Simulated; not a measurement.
## Sr2TaGaO6 (I4/m): the HSE06 gap against the k mesh of the hybrid

How far can the k mesh of the hybrid be lowered for the gap of Sr2TaGaO6 (I4/m)?

Main program and level: unnamed code; DFT, HSE06, plane waves, PAW; PAW set soft_1.

## (1) The starting structure

The structure is tetragonal, space group I4/m (No. 87). Conventional cell: a = 5.575 Å, b = 5.575 Å, c = 7.895 Å, α = 90.00°, β = 90.00°, γ = 90.00°. Nearest to Sr lie 12 O at 2.70 to 2.89 Å. Nearest to Ta lie 6 O at 1.97 to 1.98 Å. Nearest to Ga lie 6 O at 1.97 to 1.98 Å. Nearest to O lie 1 Ga at 1.97 Å and 1 Ta at 1.97 Å and 4 Sr at 2.79 Å. Nearest to O lie 1 Ga at 1.98 Å and 1 Ta at 1.98 Å and 4 Sr at 2.70 to 2.89 Å. Farther neighbours and most contacts between anions are not listed.

The cell and positions come from the Crystallography Open Database and are kept as given unless a step says otherwise. Spin-orbit coupling is left out unless a step names it.

## (2) k mesh of the hybrid: 2×2×2

File input.yaml:

```yaml
crystal:
  lattice:
    - [-2.787695, 2.787695, 3.94745]
    - [2.787695, -2.787695, 3.94745]
    - [2.787695, 2.787695, -3.94745]
  atoms:
    - { symbol: Sr, position: [0.75, 0.25, 0.5] }
    - { symbol: Sr, position: [0.25, 0.75, 0.5] }
    - { symbol: Ta, position: [0.5, 0.5, 0.0] }
    - { symbol: Ga, position: [0.0, 0.0, 0.0] }
    - { symbol: O, position: [0.2499, 0.2499, 0.0] }
    - { symbol: O, position: [0.7501, 0.7501, 0.0] }
    - { symbol: O, position: [0.2327, 0.2671, 0.4998] }
    - { symbol: O, position: [0.2671, 0.7673, 0.0344] }
    - { symbol: O, position: [0.7673, 0.7329, 0.5002] }
    - { symbol: O, position: [0.7329, 0.2327, 0.9656] }
kpoints:
  mp_grid: { grid: [2, 2, 2] }
  band_path:
    path:
      - [0.0, 0.0, 0.0]
      - [0.0, 0.0, 0.5]
      - [0.25, 0.25, 0.25]
      - [0.0, 0.5, 0.0]
      - [0.5, 0.5, -0.5]
      - [0.37468013, 0.62531987, -0.37468013]
      - [-0.37468013, 0.37468013, 0.37468013]
      - [-0.24936026, 0.24936026, 0.5]
    npoints: 1
hamiltonian:
  xc: hse06
  pseudopotentials: { kind: paw, paw: { folder: soft_1 } }
scf:
  occupations: { method: fixed }
  n_extra_bands: 7
output:
  eigenvalues: true
```

Run with:

```sh
$ dft run input.yaml --threads 24 --pin off --max-ram 82944MiB --backend cuda --events-out ev --progress --plain --runs-dir out --devices 1 --max-vram 78GiB
```

Numbers of over 12 decimals in the logs are rounded to 6 here.

The log of the run:

```text
scf.n_extra_bands = 7 over 41 filled bands (N_el = 82.0): the run solves 48 bands
exact exchange: scf.exx.singularity resolves to wigner_seitz, which cuts the screened interaction at the faces of the exchange supercell's Wigner-Seitz cell, so that each pair interacts once, at the shortest of its separations (the periodic images that this leaves out come, for a point-like exchange hole, to about 0.004 eV on a filled level). The cut falls within the interaction's reach, and what an exchange supercel [...]
GPUs: using 1 of 1 available (devices: 1).
Engine: dft, aarch64-unknown-linux-gnu
Pseudopotentials: kind: paw
Pseudopotential: Sr, paw, valence charge 10, recommended cutoff 420 eV (normal), soft_1/Sr.paw
Pseudopotential: Ta, paw, valence charge 13, recommended cutoff 420 eV (normal), soft_1/Ta.paw
Pseudopotential: Ga, paw, valence charge 13, recommended cutoff 420 eV (normal), soft_1/Ga.paw
Pseudopotential: O, paw, valence charge 6, recommended cutoff 420 eV (normal), soft_1/O.paw
Functional definition: HSE06
  parameter a = 0.25
  parameter omega = 0.11/bohr
  exchange = pbe_x - a*pbe_x_sr(omega) + a*exact_x_sr(omega)
  correlation = pbe_c
davidson cushion auto → on  (no smearing: the cushion is to keep the highest requested band from converging to the state above it; pin scf.eigensolver.cushion to override)
[...]
Crystal: 10 atoms, lattice volume = 122.706 Å³
Basis set: ecut = 420 eV, 2421 PW (Γ)
Bands: 48, of which v1, the nominal top of the filled ones, is band 41 counted from 1 (40 counted from 0)
Symmetry: 8 space group operations
Space group: I4/m (ITA 87), of the structure as read, at distance tolerance 5.0e-5 Å
k-points: 4 of 8
Non-local potential: Sr, projectors of the file, l = 0: 3, l = 1: 2, l = 2: 2
Non-local potential: Ta, projectors of the file, l = 0: 3, l = 1: 2, l = 2: 2, l = 3: 1
Non-local potential: Ga, projectors of the file, l = 0: 2, l = 1: 2, l = 2: 3, l = 3: 1
Non-local potential: O, projectors of the file, l = 0: 2, l = 1: 2, l = 2: 1
PAW form: soft (Blöchl's): semilocal exchange-correlation on the pseudo side does not see the compensation charge
PAW frozen core: Sr, regenerated for the run's functional, and the local potential with it (the file was generated under x = pbe(κ = 0.804, μ = 0.219515), c = pbe(β = 0.066725))
PAW frozen core: Ta, regenerated for the run's functional, and the local potential with it (the file was generated under x = pbe(κ = 0.804, μ = 0.219515), c = pbe(β = 0.066725))
PAW frozen core: Ga, regenerated for the run's functional, and the local potential with it (the file was generated under x = pbe(κ = 0.804, μ = 0.219515), c = pbe(β = 0.066725))
PAW frozen core: O, regenerated for the run's functional, and the local potential with it (the file was generated under x = pbe(κ = 0.804, μ = 0.219515), c = pbe(β = 0.066725))
PAW one-centre angular grid: Sr, 110 points (default); XC on 64 Gauss nodes
PAW one-centre angular grid: Ta, 590 points (default); XC on 64 Gauss nodes
PAW one-centre angular grid: Ga, 590 points (default); XC on 64 Gauss nodes
[...]
Initial density: superposition of atomic densities (chi_scale 0.1, normalization cell, long waves kept (reshape's long-wave potential 0.00 eV rms))
Initial wavefunctions: pseudopotential atomic-orbital guess
[...]
Functional: x = pbe(κ = 0.804, μ = 0.219515), c = pbe(β = 0.066725), warm-up for x = pbe(κ = 0.804, μ = 0.219515) + 0.25 (exact − pbe) at short range (hse, ω = 0.207870 Å⁻¹), c = pbe(β = 0.066725); HSE06 as pw.x's `hse` composes it (authors' and Libxc's form: `xc: wpbeh`)
SCF iter   1: F=—  HF=-24222.229606 eV  |F-HF|=—  |Δ(HF+E_count)|=         —  Δρ=6.60e-2  dr2=3.59e0  ethr=1.00e-1  ⟨swp⟩=6.5  Hψ=604  notcnv=0
preconditioner: auto → none  [insulator: Δε(μ)=4.256 eV  Ē_g=14.564 eV  n_scr=26 (ndim 8)  ℏωp=28.0 eV  f_vac=0.000]
[...]
Exchange kernel: α = 0.2500, screened, ω = 0.2079 Å⁻¹, Wigner–Seitz truncation, v(0) = 916.2166 eV·Å³, q-mesh 2×2×2, nearest image of the exchange supercell L = 11.15 Å, pair-density grid 24×24×24, without the augmentation charges, whose exchange is taken in its separable form by FFT convolution over the k-point mesh (sized by the pseudopotential files, 32×32×30 at the most), smooth part of the exact exchange by density-matrix convolution in up to 1000.9 MiB of GPU memory as planned if the GPU has room (build and FFT work areas not counted)
Frozen-core exchange: fock
SCF iter   1: F=—  HF=-24227.216136 eV  |F-HF|=—  |Δ(HF+E_count)|=         —  Δρ=1.25e-2  dr2=2.13e-1  ethr=1.88e-5  ⟨swp⟩=6.5  Hψ=903  notcnv=0
preconditioner: auto → none  [insulator: Δε(μ)=5.892 eV  Ē_g=16.951 eV  n_scr=26 (ndim 8)  ℏωp=28.0 eV  f_vac=0.000]
SCF iter   2: F=—  HF=-24227.151890 eV  |F-HF|=—  |Δ(HF+E_count)|=   6.42e-2  Δρ=3.12e-3  dr2=1.40e-2  ethr=1.88e-5  ⟨swp⟩=4.0  Hψ=635  notcnv=0
[...]
SCF iter   6: F=-24227.186300 eV  HF=-24227.186306 eV  |F-HF|=5.99e-6  |Δ(HF+E_count)|=   3.65e-5  Δρ=6.35e-5  dr2=9.22e-6  ethr=2.07e-7  ⟨swp⟩=3.2  Hψ=498  notcnv=0
SCF 2 stopped early in 6 iterations: F = -24227.186300 eV  dr2 = 9.22e-6
  greatest PAW one-centre occupation: 1.001 electrons in one spin orbital (limit 2), on the Ta atom at site 2 (counted from 0), in its partial waves of l = 0
hybrid outer 1: dexx = +4.233e-2 eV, tail = 1.43e-4 eV
[...]
Exchange kernel: α = 0.2500, screened, ω = 0.2079 Å⁻¹, Wigner–Seitz truncation, v(0) = 916.2166 eV·Å³, q-mesh 2×2×2, nearest image of the exchange supercell L = 11.15 Å, pair-density grid 24×24×24, without the augmentation charges, whose exchange is taken in its separable form by FFT convolution over the k-point mesh (sized by the pseudopotential files, 32×32×30 at the most), smooth part of the exact exchange by density-matrix convolution in up to 1000.9 MiB of GPU memory as planned if the GPU has room (build and FFT work areas not counted)
Frozen-core exchange: fock
SCF iter   1: F=—  HF=-24227.185500 eV  |F-HF|=—  |Δ(HF+E_count)|=         —  Δρ=9.88e-5  dr2=9.95e-6  ethr=8.70e-7  ⟨swp⟩=4.2  Hψ=459  notcnv=0
[...]
SCF iter   2: F=—  HF=-24227.185500 eV  |F-HF|=—  |Δ(HF+E_count)|=   1.03e-7  Δρ=3.82e-5  dr2=1.32e-6  ethr=1.04e-8  ⟨swp⟩=4.2  Hψ=615  notcnv=0
SCF iter   3: F=—  HF=-24227.185503 eV  |F-HF|=—  |Δ(HF+E_count)|=   3.27e-6  Δρ=1.68e-5  dr2=4.27e-7  ethr=1.07e-9  ⟨swp⟩=5.2  Hψ=635  notcnv=0
iter 4 solved again at ethr=1.39e-11 eV; its pass at ethr=4.87e-10 eV (dr2=1.14e-8 eV) is discarded
SCF iter   4: F=-24227.185503 eV  HF=-24227.185503 eV  |F-HF|=8.97e-9  |Δ(HF+E_count)|=   1.27e-7  Δρ=4.35e-6  dr2=2.06e-8  ethr=1.39e-11  ⟨swp⟩=3.2  Hψ=968  notcnv=0
SCF 3 converged in 4 iterations: F = -24227.185503 eV  dr2 = 2.06e-8
hybrid outer 2: dexx = +3.123e-6 eV, tail = 1.34e-7 eV, Δε = 2.26e-3 eV (about 7.69e-5 eV left of the loop's levels)
[...]
NSCF: frozen V_eff on 8 k-points
hybrid SCF converged: 2 outer / 10 inner (+5 warm-up), last move |dexx| = 3.12e-6 eV, tail = 1.34e-7 eV
Stability not checked: this state was not tested for a lower state beside it, because the functional holds exact exchange (a hybrid, or Hartree-Fock), whose exchange loop this test does not read (fock_operator; see scf.lower_state_search)
Free energy (F): -24227.185503 eV
Frozen-core exchange: fock
Harris-Foulkes:  -24227.185503 eV  (|F-HF|=8.97e-9)
Internal energy: -24227.185503 eV  (E = F + TS)
E sigma→0 (E₀):  -24227.185503 eV
Fermi energy:    8.937065 eV
--- Per-component energies (eV) ---
  E_band       = -399.516196
  E_kinetic    = 1989.777494
  E_local      = -5120.037963  (includes V_loc(G=0)·N_el)
  E_nonlocal   = 680.790692
  E_hartree    = 2128.108184
  E_xc         = -931.477479
  E_vxc        = -917.177198  (∫ρ·V_xc dr)
  E_exx        = -249.296638  (= α·E_x^exact, valence–valence)
  E_paw        = -16660.687529  (= ΣΔE_a)
  E_vpaw       = -790.496202  (= ΣTr[D̂ρ^β])
  E_aug_tail   = 0.004579  (compensation charges beyond the density's cutoff)
  E_ewald      = -6060.221522
  E_core_change = -4.145322  (= ΣΔE_core)
  E_smearing   = -0.000000  (= −TS)
  E_closure    = -0.000000  (closes the sum)
  Σ components = -24227.185503   (vs F -24227.185503, Δ=0.00e0)
--- Band table (eV) ---
  k-point 0: bands = [... 37 lower, 8.3494, 8.8559, 8.9371, 8.9371, 14.5580, 14.5580, 14.5891, 15.8962, ... 3 higher]
  k-point 1: bands = [... 37 lower, 7.4054, 7.9463, 7.9516, 8.8784, 14.7678, 15.5006, 15.8310, 16.2841, ... 3 higher]
  k-point 2: bands = [... 37 lower, 8.2430, 8.3402, 8.4772, 8.5023, 14.9810, 15.0424, 15.1148, 17.9394, ... 3 higher]
  k-point 3: bands = [... 37 lower, 7.3193, 7.9856, 7.9856, 8.8508, 14.7821, 15.8401, 15.8401, 15.9825, ... 3 higher]
```

Run time: 4.3 s. Hardware: 1 × NVIDIA GB200 (shared by 2 runs) with 24 threads of Arm Neoverse V2, shared host; peak memory 1.2 GiB.

Reading the cycles: dr2 is the Hartree energy of the density residual (eV), the measure of convergence; HF is the Harris–Foulkes estimate of the energy, which meets the free energy F at convergence.

Numbers from this step:

```yaml
gap: 5.621 eV
valence_top_at: Γ
conduction_bottom_at: Γ
least_direct_gap: 5.621 eV
exact_exchange_fraction: 0.25
```

The gap is direct, at Γ.

## (3) k mesh of the hybrid: 4×4×4

input.yaml, as its differences from that of step 2:

```diff
@@ -17,3 +17,3 @@
 kpoints:
-  mp_grid: { grid: [2, 2, 2] }
+  mp_grid: { grid: [4, 4, 4] }
   band_path:
```

The log of the run:

```text
[...]
GPUs: using 1 of 1 available (devices: 1).
[...]
Crystal: 10 atoms, lattice volume = 122.706 Å³
Basis set: ecut = 420 eV, 2421 PW (Γ)
Bands: 48, of which v1, the nominal top of the filled ones, is band 41 counted from 1 (40 counted from 0)
[... 1 set-up line as in the run before ...]
[...]
k-points: 14 of 64
[...]
Fermi energy:    8.908867 eV
[...]
--- Band table (eV; the first three rows and the last of 14) ---
  k-point 0: bands = [... 37 lower, 8.3235, 8.8279, 8.9089, 8.9089, 14.5539, 14.5539, 14.5852, 15.8697, ... 3 higher]
  k-point 1: bands = [... 37 lower, 7.9961, 8.3330, 8.3455, 8.8800, 14.6508, 15.1737, 15.1902, 16.7745, ... 3 higher]
  k-point 2: bands = [... 37 lower, 7.3738, 7.9192, 7.9243, 8.8461, 14.7659, 15.4943, 15.8315, 16.2750, ... 3 higher]
  k-point 13: bands = [... 37 lower, 7.2880, 7.9585, 7.9585, 8.8188, 14.7804, 15.8407, 15.8407, 15.9664, ... 3 higher]
[key lines of the parts left out:]
Free energy (F): -24227.406684 eV
```

Wall time 7.2 s (1 × NVIDIA GB200 (shared by 2 runs) with 24 threads); peak memory 1.5 GiB; 59 s of CPU time.

This step gave:

- gap: 5.645 eV
- valence top at: Γ
- conduction bottom at: Γ
- least direct gap: 5.645 eV

The gap is 5.645 eV, +0.024 eV from the run before at this level.

## (4) k mesh of the hybrid: 6×6×6

input.yaml, as its differences from that of step 3:

```diff
@@ -17,3 +17,3 @@
 kpoints:
-  mp_grid: { grid: [4, 4, 4] }
+  mp_grid: { grid: [6, 6, 6] }
   band_path:
```

The log of the run:

```text
[...]
GPUs: using 1 of 1 available (devices: 1).
[...]
concurrent solve slots: 18 of 24 are kept, ahead of what memory takes: no pass of the eigensolver takes more rounds on 18
[...]
Crystal: 10 atoms, lattice volume = 122.706 Å³
Basis set: ecut = 420 eV, 2421 PW (Γ)
Bands: 48, of which v1, the nominal top of the filled ones, is band 41 counted from 1 (40 counted from 0)
[... 1 set-up line as in the run before ...]
[...]
Fermi energy:    8.908812 eV
[...]
--- Band table (eV; the first three rows and the last of 36) ---
  k-point 0: bands = [... 37 lower, 8.3235, 8.8278, 8.9088, 8.9088, 14.5540, 14.5540, 14.5853, 15.8695, ... 3 higher]
  k-point 1: bands = [... 37 lower, 8.1612, 8.5889, 8.6127, 8.8955, 14.6001, 14.8733, 14.8863, 16.4219, ... 3 higher]
  k-point 2: bands = [... 37 lower, 7.7906, 8.0980, 8.1127, 8.8633, 14.7062, 15.4254, 15.5085, 16.5718, ... 3 higher]
  k-point 35: bands = [... 37 lower, 7.2879, 7.9584, 7.9584, 8.8187, 14.7804, 15.8408, 15.8408, 15.9663, ... 3 higher]
[key lines of the parts left out:]
Free energy (F): -24227.406863 eV
```

Run time: 16 s. Hardware: 1 × NVIDIA GB200 (shared by 2 runs) with 24 threads; peak memory 2.2 GiB.

This step gave:

```
gap                  : 5.645 eV
valence top at       : Γ
conduction bottom at : Γ
least direct gap     : 5.645 eV
```

The gap is 5.645 eV, as in the run before at this level.

## (5) The series

Differences are against the last row; a negative gap means that bands overlap, and a run with a band path holds that path's time. Times are wall times on 1 × NVIDIA GB200 (shared by 2 runs) with 24 threads of Arm Neoverse V2, shared host, good to a factor of about two.

```csv
k mesh of the hybrid,gap (eV),direct gap (eV),gap error (eV),energy error (meV/atom),irreducible k,time
2×2×2,5.621,5.621,−0.024,+22.1,4,4.3 s
4×4×4,5.645,5.645,−0.0001,+0.0,14,7.2 s
6×6×6,5.645,5.645,+0.000,+0.0,36,16 s
```

## (6) Outcome

| Property | Result |
| --- | --- |
| 2×2×2 | 5.621 eV |
| 4×4×4 | 5.645 eV |
| 6×6×6 | 5.645 eV |

What this shows: The gap holds to 0.02 eV from 4×4×4 on. At 2×2×2 the gap is off by −0.024 eV and the energy by +22 meV/atom. The gap is read over the mesh and added points near the edges, so meshes differ mainly through the density and, for a hybrid, the exchange operator.

[Paths, hosts, dates, memory and timing lines, banners, echoed tables and standing remarks are left out of the program output.]

[Logs are printed without paths, hosts, clocks, repeated set-up lines and the standing remarks that a program may print on its own settings, such as how far it seeks lower states.]

[Runs of the session that timed out or met a known fault of the program may be left out.]

[Cells called generated may have been cut or substituted from an entry of the Crystallography Open Database or the Materials Project.]

[Hosts, paths, dates, database ids (printed as entryN), source tags and the programs' standing remarks are cut or masked in the printed files.]
